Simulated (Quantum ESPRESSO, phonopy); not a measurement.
# Grüneisen parameters and expansion of MgI2 (P-3m1), part 9 of 9

Wanted: mode Grüneisen parameters of MgI2 and a free-energy fit over volumes.

Quantum ESPRESSO 7.5; DFT PBEsol, scalar-relativistic, plane waves, GBRV ultrasoft pseudopotentials.

So far. Step 24 (Relaxing at fixed volume, V/V0 0.97): After the last step pw.x solved the final cell once more on a basis chosen for it, which moves the energy without moving the atoms. Step 25 (Self-consistent run, V/V0 0.97): The run ends at a pressure of 0.32 GPa.

The database entry behind the starting cell has ideal inner coordinates that were not refined, so it need not match the best structure at ambient conditions.

**27. Forces on a displaced cell**

One atom (for the harmonic constants) or a pair of atoms (for the cubic ones) is moved by a few hundredths of an ångström; the forces on all atoms give a column of force constants. The threshold is tight because the forces are small.

System of this step: MgI2. The cell holds 24 atoms: 8 Mg and 16 I. Its edges and angles: a = 8.228 Å, b = 8.228 Å, c = 13.705 Å, α = 90.0°, β = 90.0°, γ = 120.0°. It derives from MgI2, repeated 2×2×2.

Input file disp-00001.in:

```
&CONTROL
  calculation = 'scf'
  prefix      = 'x'
  outdir      = './tmp'
  pseudo_dir  = './pseudo'
  tprnfor     = .true.
  disk_io     = 'none'
/
&SYSTEM
  ibrav       = 0
  nat         = 24
  ntyp        = 2
  ecutwfc     = 45.0
  ecutrho     = 270.0
  occupations = 'fixed'
  nbnd        = 98
/
&ELECTRONS
  conv_thr         = 1.0d-11
  mixing_beta      = 0.7
  electron_maxstep = 100
/
ATOMIC_SPECIES
 Mg     24.3050  Mg.upf
 I     126.9045  I.upf
CELL_PARAMETERS angstrom
     8.228346064    0.000000000    0.000000000
    -4.114173031    7.125956723    0.000000000
     0.000000000    0.000000000   13.705008152
ATOMIC_POSITIONS crystal
 Mg     0.001251142   0.000000000   0.001251142
 Mg     0.500000000   0.000000000   0.000000000
 Mg     0.000000000   0.500000000   0.000000000
 Mg     0.500000000   0.500000000   0.000000000
 Mg     0.000000000   0.000000000   0.500000000
 Mg     0.500000000   0.000000000   0.500000000
 Mg     0.000000000   0.500000000   0.500000000
 Mg     0.500000000   0.500000000   0.500000000
 I      0.166666667   0.333333333   0.121809762
 I      0.666666667   0.333333333   0.121809762
 I      0.166666667   0.833333333   0.121809762
 I      0.666666667   0.833333333   0.121809762
 I      0.166666667   0.333333333   0.621809762
 I      0.666666667   0.333333333   0.621809762
 I      0.166666667   0.833333333   0.621809762
 I      0.666666667   0.833333333   0.621809762
 I      0.333333333   0.166666667   0.378190238
 I      0.833333333   0.166666667   0.378190238
 I      0.333333333   0.666666667   0.378190238
 I      0.833333333   0.666666667   0.378190238
 I      0.333333333   0.166666667   0.878190238
 I      0.833333333   0.166666667   0.878190238
 I      0.333333333   0.666666667   0.878190238
 I      0.833333333   0.666666667   0.878190238
K_POINTS automatic
 3 3 1 0 0 0
```

The run is started by

```bash
> OMP_NUM_THREADS=1 mpirun -n 2 pw.x -nk 2 -in disp-00001.in > disp-00001.out
```

What it wrote:

```text
[banner, memory and clock lines left out]
Program PWSCF v.7.5

     G-vector sticks info

     bravais-lattice index     =            0
     lattice parameter (alat)  =      15.5493  a.u.
     unit-cell volume          =    5422.9004 (a.u.)^3
     number of atoms/cell      =           24
     number of atomic types    =            2
     number of electrons       =       192.00
     number of Kohn-Sham states=           98
     kinetic-energy cutoff     =      45.0000  Ry
     charge density cutoff     =     270.0000  Ry
     scf convergence threshold =      1.0E-11
     mixing beta               =       0.7000
     number of iterations used =            8  plain     mixing
     Exchange-correlation= SLA  PW   PSX  PSC
                           (   1   4  10   8   0   0   0)

     celldm(1)=  15.549321  celldm(2)=   0.000000  celldm(3)=   0.000000
     celldm(4)=   0.000000  celldm(5)=   0.000000  celldm(6)=   0.000000

     crystal axes: (cart. coord. in units of alat)
               a(1) = (   1.000000   0.000000   0.000000 )
               a(2) = (  -0.500000   0.866025   0.000000 )
               a(3) = (   0.000000   0.000000   1.665585 )

     reciprocal axes: (cart. coord. in units 2 pi/alat)
               b(1) = (  1.000000  0.577350 -0.000000 )
               b(2) = (  0.000000  1.154701  0.000000 )
               b(3) = (  0.000000 -0.000000  0.600390 )

     PseudoPot. # 1 for Mg read from file:
     ./pseudo/Mg.upf
     Pseudo is Ultrasoft, Zval = 10.0
     Using radial grid of  821 points,  7 beta functions with:
                l(1) =   0
                l(2) =   0
                l(3) =   0
[...]
Q(r) pseudized with  8 coefficients,  rinner =    1.200   1.200   1.200
                                                       1.200   1.200

     PseudoPot. # 2 for I  read from file:
     ./pseudo/I.upf
     Pseudo is Ultrasoft + core correction, Zval =  7.0
     Using radial grid of  893 points,  6 beta functions with:
[...]
l(5) =   2
                l(6) =   2
     Q(r) pseudized with  8 coefficients,  rinner =    1.500   1.500   1.500
                                                       1.500   1.500

     atomic species   valence    mass     pseudopotential
     Mg               10.00    24.30500     Mg( 1.00)
     I                 7.00   126.90450     I ( 1.00)

     No symmetry found

   Cartesian axes

     site n.     atom                  positions (alat units)
         1        Mg     tau(   1) = (   0.0012511   0.0000000   0.0020839  )
         2        Mg     tau(   2) = (   0.5000000   0.0000000   0.0000000  )
         3        Mg     tau(   3) = (  -0.2500000   0.4330127   0.0000000  )
[...]
7        Mg     tau(   7) = (  -0.2500000   0.4330127   0.8327924  )
         8        Mg     tau(   8) = (   0.2500000   0.4330127   0.8327924  )
         9        I      tau(   9) = (   0.0000000   0.2886751   0.2028845  )
        10        I      tau(  10) = (   0.5000000   0.2886751   0.2028845  )
        11        I      tau(  11) = (  -0.2500000   0.7216878   0.2028845  )
[...]
23        I      tau(  23) = (  -0.0000000   0.5773503   1.4627003  )
        24        I      tau(  24) = (   0.5000000   0.5773503   1.4627003  )

     number of k points=     5
                       cart. coord. in units 2pi/alat
        k(    1) = (   0.0000000   0.0000000   0.0000000), wk =   0.2222222
        k(    2) = (   0.0000000   0.3849002   0.0000000), wk =   0.4444444
        k(    3) = (   0.3333333   0.5773503   0.0000000), wk =   0.4444444
        k(    4) = (  -0.3333333   0.1924501   0.0000000), wk =   0.4444444
        k(    5) = (   0.3333333   0.1924501   0.0000000), wk =   0.4444444

     Dense  grid:   406221 G-vectors     FFT dimensions: (  81,  81, 135)

     Smooth grid:   221247 G-vectors     FFT dimensions: (  72,  72, 120)

     Check: negative core charge=   -0.000002

     Initial potential from superposition of free atoms

     starting charge     189.5966, renormalised to     192.0000
     Starting wfcs are  104 randomized atomic wfcs

     per-process dynamical memory:   530.2 Mb

     Self-consistent Calculation

     iteration #  1     ecut=    45.00 Ry     beta= 0.70
     Davidson diagonalization with overlap
     ethr =  1.00E-02,  avg # of iterations =  3.0

     Threshold (ethr) on eigenvalues was too large:
     Diagonalizing with lowered threshold

     Davidson diagonalization with overlap
     ethr =  2.96E-04,  avg # of iterations =  2.4

     total energy              =   -2044.74565906 Ry
     estimated scf accuracy    <       0.51625501 Ry

     iteration #  2     ecut=    45.00 Ry     beta= 0.70
     Davidson diagonalization with overlap
     ethr =  2.69E-04,  avg # of iterations =  2.0

     total energy              =   -2044.85856619 Ry
     estimated scf accuracy    <       0.04761832 Ry

     iteration #  3     ecut=    45.00 Ry     beta= 0.70
[...]
total energy              =   -2044.86437156 Ry
     estimated scf accuracy    <       0.00887642 Ry

[...]
c_bands:  1 eigenvalues not converged
[...]
ethr =  1.12E-10,  avg # of iterations =  2.0

     total energy              =   -2044.86728605 Ry
     estimated scf accuracy    <          8.5E-09 Ry

     iteration # 11     ecut=    45.00 Ry     beta= 0.70
     Davidson diagonalization with overlap
     ethr =  4.44E-12,  avg # of iterations =  4.0

     total energy              =   -2044.86728605 Ry
     estimated scf accuracy    <          7.4E-10 Ry

     iteration # 12     ecut=    45.00 Ry     beta= 0.70
     Davidson diagonalization with overlap
```

Run time: 7.9 min. Hardware: 2 MPI ranks of Arm Neoverse V1, shared host.

Residual by cycle:

cycle, log10 residual and a bar from the least value:
```
        1       -0.3 ##############################
        2       -1.3 ##########################
        3       -2.1 ########################
        4       -2.5 ######################
        5       -3.7 ##################
        6       -4.1 #################
        7       -6.3 ##########
        8       -6.1 ##########
        9       -6.7 ########
       10       -8.1 ####
       11       -9.1
```

The run was cut off at its time limit.

After 11 cycles the residual stands at 7.4e-10.

**28. Relaxing at fixed volume, V/V0 1.05**

Each volume of the series is relaxed in shape and positions, since modes respond to internal strain as well.

System of this step: MgI2. It takes space group P-3m1 (No. 164, trigonal). Conventional cell: a = 4.198 Å, b = 4.198 Å, c = 7.125 Å, α = 90.00°, β = 90.00°, γ = 120.00°. Mg has 6 I at 2.96 Å nearest. Nearest to I lie 3 Mg at 2.96 Å. Farther neighbours and most contacts between anions are not listed.

The cell differs from the one that the last finished run ended in (a 4.114 → 4.198 Å, b 4.114 → 4.198 Å, c 6.853 → 7.125 Å).

Input file relax.in:

```
&CONTROL
  calculation   = 'vc-relax'
  prefix        = 'x'
  outdir        = './tmp'
  pseudo_dir    = './pseudo'
  tprnfor       = .true.
  tstress       = .true.
  forc_conv_thr = 2.0d-05
  etot_conv_thr = 1.0d-07
  nstep         = 40
/
&SYSTEM
  ibrav       = 0
  nat         = 3
  ntyp        = 2
  ecutwfc     = 45.0
  ecutrho     = 270.0
  occupations = 'fixed'
  nbnd        = 14
/
&ELECTRONS
  conv_thr         = 1.0d-11
  mixing_beta      = 0.7
  electron_maxstep = 100
/
&IONS
/
&CELL
  press_conv_thr = 0.1
  cell_dofree    = 'shape'
/
ATOMIC_SPECIES
 Mg     24.3050  Mg.upf
 I     126.9045  I.upf
CELL_PARAMETERS angstrom
     4.197912790    0.000000000    0.000000000
    -2.098956395    3.635499119    0.000000000
     0.000000000    0.000000000    7.124676493
ATOMIC_POSITIONS crystal
 Mg     0.000000000   0.000000000   0.000000000
 I      0.333333333   0.666666667   0.238045271
 I      0.666666667   0.333333333   0.761954729
K_POINTS automatic
 6 6 4 0 0 0
```

The run is started by

```bash
> OMP_NUM_THREADS=1 mpirun -n 8 pw.x -nk 8 -in relax.in > relax.out
```

What it wrote:

```text
[banner, memory and clock lines left out]
Program PWSCF v.7.5

     Message from routine setup:
     using ibrav=0 with symmetry is DISCOURAGED, use correct ibrav instead

     G-vector sticks info

     bravais-lattice index     =            0
     lattice parameter (alat)  =       7.9329  a.u.
     unit-cell volume          =     733.7687 (a.u.)^3
     number of atoms/cell      =            3
     number of atomic types    =            2
     number of electrons       =        24.00
     number of Kohn-Sham states=           14
     kinetic-energy cutoff     =      45.0000  Ry
     charge density cutoff     =     270.0000  Ry
     scf convergence threshold =      1.0E-11
     mixing beta               =       0.7000
     number of iterations used =            8  plain     mixing
     energy convergence thresh.=      1.0E-07
     force convergence thresh. =      2.0E-05
     press convergence thresh. =      1.0E-01
     Exchange-correlation= SLA  PW   PSX  PSC
                           (   1   4  10   8   0   0   0)
     nstep                     =           40

     celldm(1)=   7.932905  celldm(2)=   0.000000  celldm(3)=   0.000000
     celldm(4)=   0.000000  celldm(5)=   0.000000  celldm(6)=   0.000000

     crystal axes: (cart. coord. in units of alat)
               a(1) = (   1.000000   0.000000   0.000000 )
               a(2) = (  -0.500000   0.866025   0.000000 )
               a(3) = (   0.000000   0.000000   1.697195 )

     reciprocal axes: (cart. coord. in units 2 pi/alat)
               b(1) = (  1.000000  0.577350 -0.000000 )
               b(2) = (  0.000000  1.154701  0.000000 )
               b(3) = (  0.000000 -0.000000  0.589207 )

     PseudoPot. # 1 for Mg read from file:
     ./pseudo/Mg.upf
     Pseudo is Ultrasoft, Zval = 10.0
     Using radial grid of  821 points,  7 beta functions with:
                l(1) =   0
                l(2) =   0
                l(3) =   0
[...]
Q(r) pseudized with  8 coefficients,  rinner =    1.200   1.200   1.200
                                                       1.200   1.200

     PseudoPot. # 2 for I  read from file:
     ./pseudo/I.upf
     Pseudo is Ultrasoft + core correction, Zval =  7.0
     Using radial grid of  893 points,  6 beta functions with:
[...]
Q(r) pseudized with  8 coefficients,  rinner =    1.500   1.500   1.500
                                                       1.500   1.500

     atomic species   valence    mass     pseudopotential
     Mg               10.00    24.30500     Mg( 1.00)
     I                 7.00   126.90450     I ( 1.00)

     12 Sym. Ops., with inversion, found

   Cartesian axes

     site n.     atom                  positions (alat units)
         1        Mg     tau(   1) = (   0.0000000   0.0000000   0.0000000  )
[...]
Cartesian axes

     site n.     atom                  positions (alat units)
         1        Mg     tau(   1) = (  -0.0000000  -0.0000000  -0.0000000  )
         2        I      tau(   2) = (  -0.0000000   0.5697674   0.3972050  )
         3        I      tau(   3) = (   0.4934330   0.2848837   1.3454656  )

     number of k points=    24
                       cart. coord. in units 2pi/alat
[...]
k(   23) = (   0.0000000   0.3900227  -0.1434580), wk =   0.0833333
        k(   24) = (  -0.1688848   0.4875284  -0.1434580), wk =   0.1666667

     Dense  grid:    55135 G-vectors     FFT dimensions: (  45,  45,  75)

     Smooth grid:    29903 G-vectors     FFT dimensions: (  36,  36,  60)

     Check: negative core charge=   -0.000002

     Initial potential from superposition of free atoms

     starting charge      23.6996, renormalised to      24.0000
     Starting wfcs are   13 randomized atomic wfcs +    1 random wfcs

     per-process dynamical memory:    62.6 Mb

     Self-consistent Calculation

[...]
total energy              =    -255.60837752 Ry
[...]
iteration # 10     ecut=    45.00 Ry     beta= 0.70
     Davidson diagonalization with overlap
     ethr =  1.43E-13,  avg # of iterations =  2.0

     total energy              =    -255.60837752 Ry
     estimated scf accuracy    <          2.4E-13 Ry

     iteration # 11     ecut=    45.00 Ry     beta= 0.70
     Davidson diagonalization with overlap
     ethr =  1.00E-13,  avg # of iterations =  1.0

     End of self-consistent calculation

[...]
k =-0.0000-0.5850 0.0000 (  3742 PWs)   bands (ev):

[...]
k =-0.0000-0.5850 0.1435 (  3740 PWs)   bands (ev):

[...]
k =-0.0000-0.5850-0.2869 (  3724 PWs)   bands (ev):

[...]
k = 0.1689 0.4875 0.1435 (  3734 PWs)   bands (ev):

[...]
k = 0.3378 0.5850 0.1435 (  3732 PWs)   bands (ev):

[...]
k = 0.0000 0.1950-0.1435 (  3757 PWs)   bands (ev):

[...]
k = 0.0000 0.3900-0.1435 (  3730 PWs)   bands (ev):

   -72.2581 -39.2127 -39.2121 -39.2109  -8.9809  -8.6574  -0.5590  -0.1638
     0.9428   1.4855   1.9906   2.1707   6.6324   7.6219

          k =-0.1689 0.4875-0.1435 (  3734 PWs)   bands (ev):

   -72.2581 -39.2128 -39.2123 -39.2109  -8.7774  -8.5976  -0.7959  -0.2689
     0.7110   0.9902   1.6288   1.9542   6.8192   8.2805

     highest occupied, lowest unoccupied level (ev):     2.5269    6.0898

!    total energy              =    -255.60837752 Ry
     estimated scf accuracy    <          2.4E-14 Ry

     The total energy is the sum of the following terms:
     one-electron contribution =    -142.45184213 Ry
     hartree contribution      =      74.48930165 Ry
     xc contribution           =    -112.44263094 Ry
     ewald contribution        =     -75.20320610 Ry

     convergence has been achieved in  11 iterations

     Forces acting on atoms (cartesian axes, Ry/au):

[...]
atom    2 type  2   force =    -0.00000000   -0.00000000   -0.00003137
     atom    3 type  2   force =     0.00000000    0.00000000    0.00003137

     Total force =     0.000044     Total SCF correction =     0.000000

     Computing stress (Cartesian axis) and pressure
```

It took 66 s on 8 MPI ranks.

The run was cut off at the time limit before the relaxation met all its tests.

**29. Mode Grüneisen parameters**

This step: DFT PBEsol, scalar-relativistic, plane waves, GBRV ultrasoft pseudopotentials (phonopy 4.10.0).

This step gave:

| Quantity | Value |
| --- | --- |
| share of modes with a negative Grüneisen parameter | 0.002 |

Mean Grüneisen, by row:

```csv
T (K),heat-capacity-weighted mean,root mean square
50,0.926,1.802
100,0.767,1.505
200,0.705,1.39
300,0.691,1.365
500,0.684,1.351
800,0.682,1.347
```

Table of mean mode Grueneisen parameter by wavenumber:

```csv
wavenumber (cm⁻¹),mean mode Grueneisen parameter
5,10.6
14,5.94
24,3.61
34,1.43
43,0.755
53,0.548
63,0.524
72,0.617
82,0.375
92,0.38
101,0.393
111,-
121,-
130,-
140,-
150,-
159,-
169,-
178,0.544
188,0.466
198,0.393
207,0.365
217,0.239
227,0.21
236,0.216
246,0.19
256,0.204
265,0.244
275,0.24
285,0.246
```

Volume series, by row:

```csv
V/V0,V (Å³/atom),pressure (GPa),E - E0 (meV/atom),gap (eV),zero-point energy (meV/atom),lowest on the path (cm⁻¹),highest at Gamma without the LO-TO term (cm⁻¹)
0.985,34,0.14,0.274,3.536,21.72,0,267.1
1,34.52,0,0,3.544,21.56,0,266.7
1.015,35.04,-0.1,0.117,3.552,21.43,0,266.7
1.03,35.55,-0.169,0.509,3.558,21.34,0,266.9
```

Table of optical frequency at Gamma without the LO-TO term by V/V0:

```csv
V/V0,mode 4 (cm⁻¹),mode 6 (cm⁻¹),mode 7 (cm⁻¹),mode 9 (cm⁻¹)
0.9850,65.0,106,179,267
1.0000,64.3,105,177,267
1.0150,63.5,104,176,267
1.0300,63.1,103,176,267
```

Grüneisen at points, by row, the first 40 of 41 rows:

```csv
point,branch,frequency (cm⁻¹),mode Grüneisen parameter
Γ,4,64.3,0.82
Γ,6,105,0.64
Γ,7,177.4,0.46
Γ,8,246.7,0.24
Γ,9,266.7,0.06
M,1,58.5,0.33
M,2,59.6,1.03
M,3,62.8,0.49
M,4,78.3,0.79
M,5,85.8,0.15
M,6,103.1,0.32
M,7,177,0.6
M,8,178.5,0.54
M,9,258.7,0.23
K,1,46.9,0.16
K,2,72.6,0.91
K,4,84.9,0.24
K,6,94.6,0.5
K,7,178.7,0.6
K,8,217.3,0.36
A,1,12.3,8.32
A,3,21.9,12.11
A,4,62.6,0.27
A,6,103.2,0.22
A,7,177.9,0.5
A,9,289,0.23
L,1,57,0.06
L,2,57.5,-0.06
L,3,65,1.06
L,4,77.7,0.74
L,5,86.9,0.32
L,6,103.6,0.45
L,7,177.2,0.61
L,8,178,0.5
L,9,255.5,0.18
H,1,48.2,0.82
H,2,71.6,0.61
H,4,85.3,0.38
H,6,93.6,0.28
H,7,177.2,0.57
```

**30. What came out**

| Property | Result |
| --- | --- |
| mean mode Grüneisen parameter at 300 K | 0.691 |

**Reading.** Too few volumes were finished for a free-energy fit, so no expansion is given. The heat-capacity-weighted Grüneisen parameter goes from 0.926 at 50 K to 0.682 at 800 K. Weighting γ by the density of states and each mode's heat capacity at 300 K, modes below 100 cm⁻¹ give about 81 % of the sum of γC that drives the expansion, those up to 190 cm⁻¹ 12 % and the rest 7 %. Among the labelled points γ is largest for branch 3 at A (21.9 cm⁻¹, 12) and most negative for branch 2 at L (57.5 cm⁻¹, -0.06).

[Logs are printed without paths, hosts, clocks, repeated set-up lines and the standing remarks that a program may print on its own settings, such as how far it seeks lower states.]

[Hosts, paths, dates, database ids (printed as entryN), source tags and the programs' standing remarks are cut or masked in the printed files.]

[A step with changed settings may run another functional than the one named; its input shows which.]

[Pressures of single members of a volume series are the stress at the run's cutoff; with an incomplete basis they can lie off −dE/dV of the same runs, and they are not shown converged.]
